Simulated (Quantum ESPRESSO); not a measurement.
# KMnF3: parallel moments in the primitive cell

Wanted: the size of the moments of KMnF3 in the parallel state.

Calculated with Quantum ESPRESSO 7.5; PBE with U = 5 eV on Mn d (ortho-atomic projectors); plane waves with GBRV 1.5 PBE potentials, no spin-orbit coupling.

This is a report of a sequence of runs, with most program output left out.

## Step 1: The structure

Symmetry: Pm-3m, No. 221, cubic system. Conventional cell: a = 4.189 Å, b = 4.189 Å, c = 4.189 Å, α = 90.00°, β = 90.00°, γ = 90.00°. Nearest to K lie 12 F at 2.96 Å. Nearest to Mn lie 6 F at 2.09 Å. F has 2 Mn at 2.09 Å and 4 K at 2.96 Å nearest. Farther neighbours and most contacts between anions are not listed.

Coordinates:

```cif
data_structure
_symmetry_space_group_name_H-M 'Pm-3m'
_symmetry_Int_Tables_number 221
_cell_length_a 4.1893
_cell_length_b 4.1893
_cell_length_c 4.1893
_cell_angle_alpha 90.000
_cell_angle_beta 90.000
_cell_angle_gamma 90.000
_cell_volume 73.52
loop_
_atom_site_label
_atom_site_type_symbol
_atom_site_symmetry_multiplicity
_atom_site_Wyckoff_symbol
_atom_site_fract_x
_atom_site_fract_y
_atom_site_fract_z
_atom_site_occupancy
K1 K 1 b 0.50000 0.50000 0.50000 1
Mn1 Mn 1 a 0.00000 0.00000 0.00000 1
F1 F 3 d 0.50000 0.00000 0.00000 1
```

The cell comes from the Crystallography Open Database.

## Step 2: Start 1: ferro +

The signs are those of the starting moments on the seeded atoms, the atoms that are given a moment.

pw.in reads:

```
&CONTROL
  calculation = 'scf'
  prefix = 'pwscf'
  outdir = './tmp'
  pseudo_dir = './pseudo'
  disk_io = 'nowf'
/
&SYSTEM
  ibrav = 0
  celldm(1) = 8
  nat = 5
  ntyp = 3
  ecutwfc = 40
  ecutrho = 280
  nbnd = 34
  occupations = 'smearing'
  smearing = 'fd'
  degauss = 0.00999582
  nspin = 2
  starting_magnetization(1) = 0
  starting_magnetization(2) = 0.3
  starting_magnetization(3) = 0
/
&ELECTRONS
  conv_thr = 1d-08
  electron_maxstep = 150
  mixing_beta = 0.3
/
ATOMIC_SPECIES
K      39.0983 k_pbe_v1.4.uspp.F.UPF
Mn     54.9380 mn_pbe_v1.5.uspp.F.UPF
F      18.9984 f_pbe_v1.4.uspp.F.UPF
CELL_PARAMETERS alat
   0.9895787067368    0.0000000000000    0.0000000000000
   0.0000000000000    0.9895787067368    0.0000000000000
   0.0000000000000    0.0000000000000    0.9895787067368
ATOMIC_POSITIONS crystal
K       0.5000000000    0.5000000000    0.5000000000
Mn      0.0000000000    0.0000000000    0.0000000000
F       0.5000000000    0.0000000000    0.0000000000
F       0.0000000000    0.5000000000    0.0000000000
F       0.0000000000    0.0000000000    0.5000000000
K_POINTS automatic
6 6 6 0 0 0
HUBBARD {ortho-atomic}
U Mn-3d 5.0000
```

Run with:

```
OMP_NUM_THREADS=1 mpirun -n 2 pw.x -nk 2 -in pw.in > pw.out
```

The job ended after 14 s (2 MPI ranks of AMD EPYC 9B45 (Zen 5), shared host; peak memory 0.26 GiB; 27 s of CPU time).

Spin moment in the atom's sphere by atom:

```csv
atom,spin moment in the atom's sphere (μB)
K1,0.00
Mn2,4.24
F3,0.05
F4,0.05
F5,0.05
```

This step gave:

| Property | Result |
| --- | --- |
| smearing term TS | 2.01e-6 eV |
| magnetization | 5 μB |
| absolute magnetization | 5.006 μB |
| final state | ferromagnetic |

## Step 3: Run 2, typed as no spin polarisation

Changes to pw.in since step 2:

```diff
@@ -14,3 +14,3 @@
   ecutrho = 280
-  nbnd = 34
+  nbnd = 32
   occupations = 'smearing'
@@ -18,6 +18,2 @@
   degauss = 0.00999582
-  nspin = 2
-  starting_magnetization(1) = 0
-  starting_magnetization(2) = 0.3
-  starting_magnetization(3) = 0
 /
```

Elapsed: 7.4 s, on 2 MPI ranks; peak memory 0.21 GiB.

Numbers from this step:

- smearing term TS: 0.2811 eV
- final state: non-magnetic (no spin polarisation)

## Step 4: What a mistake does

One input was spoiled on purpose, to see how the program answers.

Changes to pw.in since step 3:

```diff
@@ -9,3 +9,2 @@
   ibrav = 0
-  celldm(1) = 8
   nat = 5
@@ -14,3 +13,3 @@
   ecutrho = 280
-  nbnd = 32
+  nbnd = 34
   occupations = 'smearing'
@@ -18,2 +17,6 @@
   degauss = 0.00999582
+  nspin = 2
+  starting_magnetization(1) = 0
+  starting_magnetization(2) = 0.3
+  starting_magnetization(3) = 0
 /
@@ -21,3 +24,3 @@
   conv_thr = 1d-08
-  electron_maxstep = 150
+  electron_maxstep = 4
   mixing_beta = 0.3
@@ -28,6 +31,6 @@
 F      18.9984 f_pbe_v1.4.uspp.F.UPF
-CELL_PARAMETERS alat
-   0.9895787067368    0.0000000000000    0.0000000000000
-   0.0000000000000    0.9895787067368    0.0000000000000
-   0.0000000000000    0.0000000000000    0.9895787067368
+CELL_PARAMETERS angstrom
+   4.1893000000    0.0000000000    0.0000000000
+   0.0000000000    4.1893000000    0.0000000000
+   0.0000000000    0.0000000000    4.1893000000
 ATOMIC_POSITIONS crystal
```

Elapsed: 6.8 s, on 2 MPI ranks; peak memory 0.25 GiB.

Residual by cycle:

cycle, log10 residual and a bar from the least value:
```
        1        0.7 ##############################
        2       -0.2 ###################
        3       -0.7 ############
        4       -1.7
```

After 4 cycles the residual stands at 0.021. The cap of 4 cycles in the input ended the loop.

The fault put into the input: too few SCF iterations.

## Step 5: Energies of the orders

An order is kept where moments of 0.15 μB or more survive with the typed signs; meshes match where a doubled cell samples the same k points as the first cell.

Orders:

```csv
start,final state,typed order kept,energy over the lowest (meV a seeded atom),largest site moment (μB),net moment (μB a cell of the first run),mesh matched,CPU time (s)
ferro +,ferromagnetic,yes,0,4.239,5,yes,27.49
no spin polarisation,non-magnetic,-,5001,0,0,yes,14.5
```

## Step 6: Occupations of the corrected shells in the lowest state

Occupations of the Hubbard shells:

```csv
block,type,shell,spin,electrons,occupation numbers
2,Mn,3d,up,4.988,0.995 0.995 0.999 0.999 0.999
2,Mn,3d,down,0.1993,0.022 0.022 0.022 0.067 0.067
```

## Step 7: Outcome

```json
{
 "state found": "ferromagnetic (from ferro +)",
 "largest site moment": "4.24 μB",
 "state without moments (under the same U)": "5001 meV a seeded atom higher"
}
```

What this shows: Under a U the spinless run pays the Hubbard penalty of a partly filled shell, so its energy overstates what forming the moments gains. No opposed start was run, so this says nothing of the order that the crystal takes. Energies are free energies at an electronic temperature of 1580 K, which lowers moments and differences where the moments are itinerant.

[Logs and program files are shortened in this print: banners, set-up blocks, solver, clock and traceback lines can be left out without a mark of their own.]

[Logs are printed without paths, hosts, clocks, repeated set-up lines and the standing remarks that a program may print on its own settings, such as how far it seeks lower states.]

[Hosts, paths, dates, database ids (printed as entryN), source tags and the programs' standing remarks are cut or masked in the printed files.]

[Where a cell is said to come from a database of computed structures, the database is the Materials Project.]
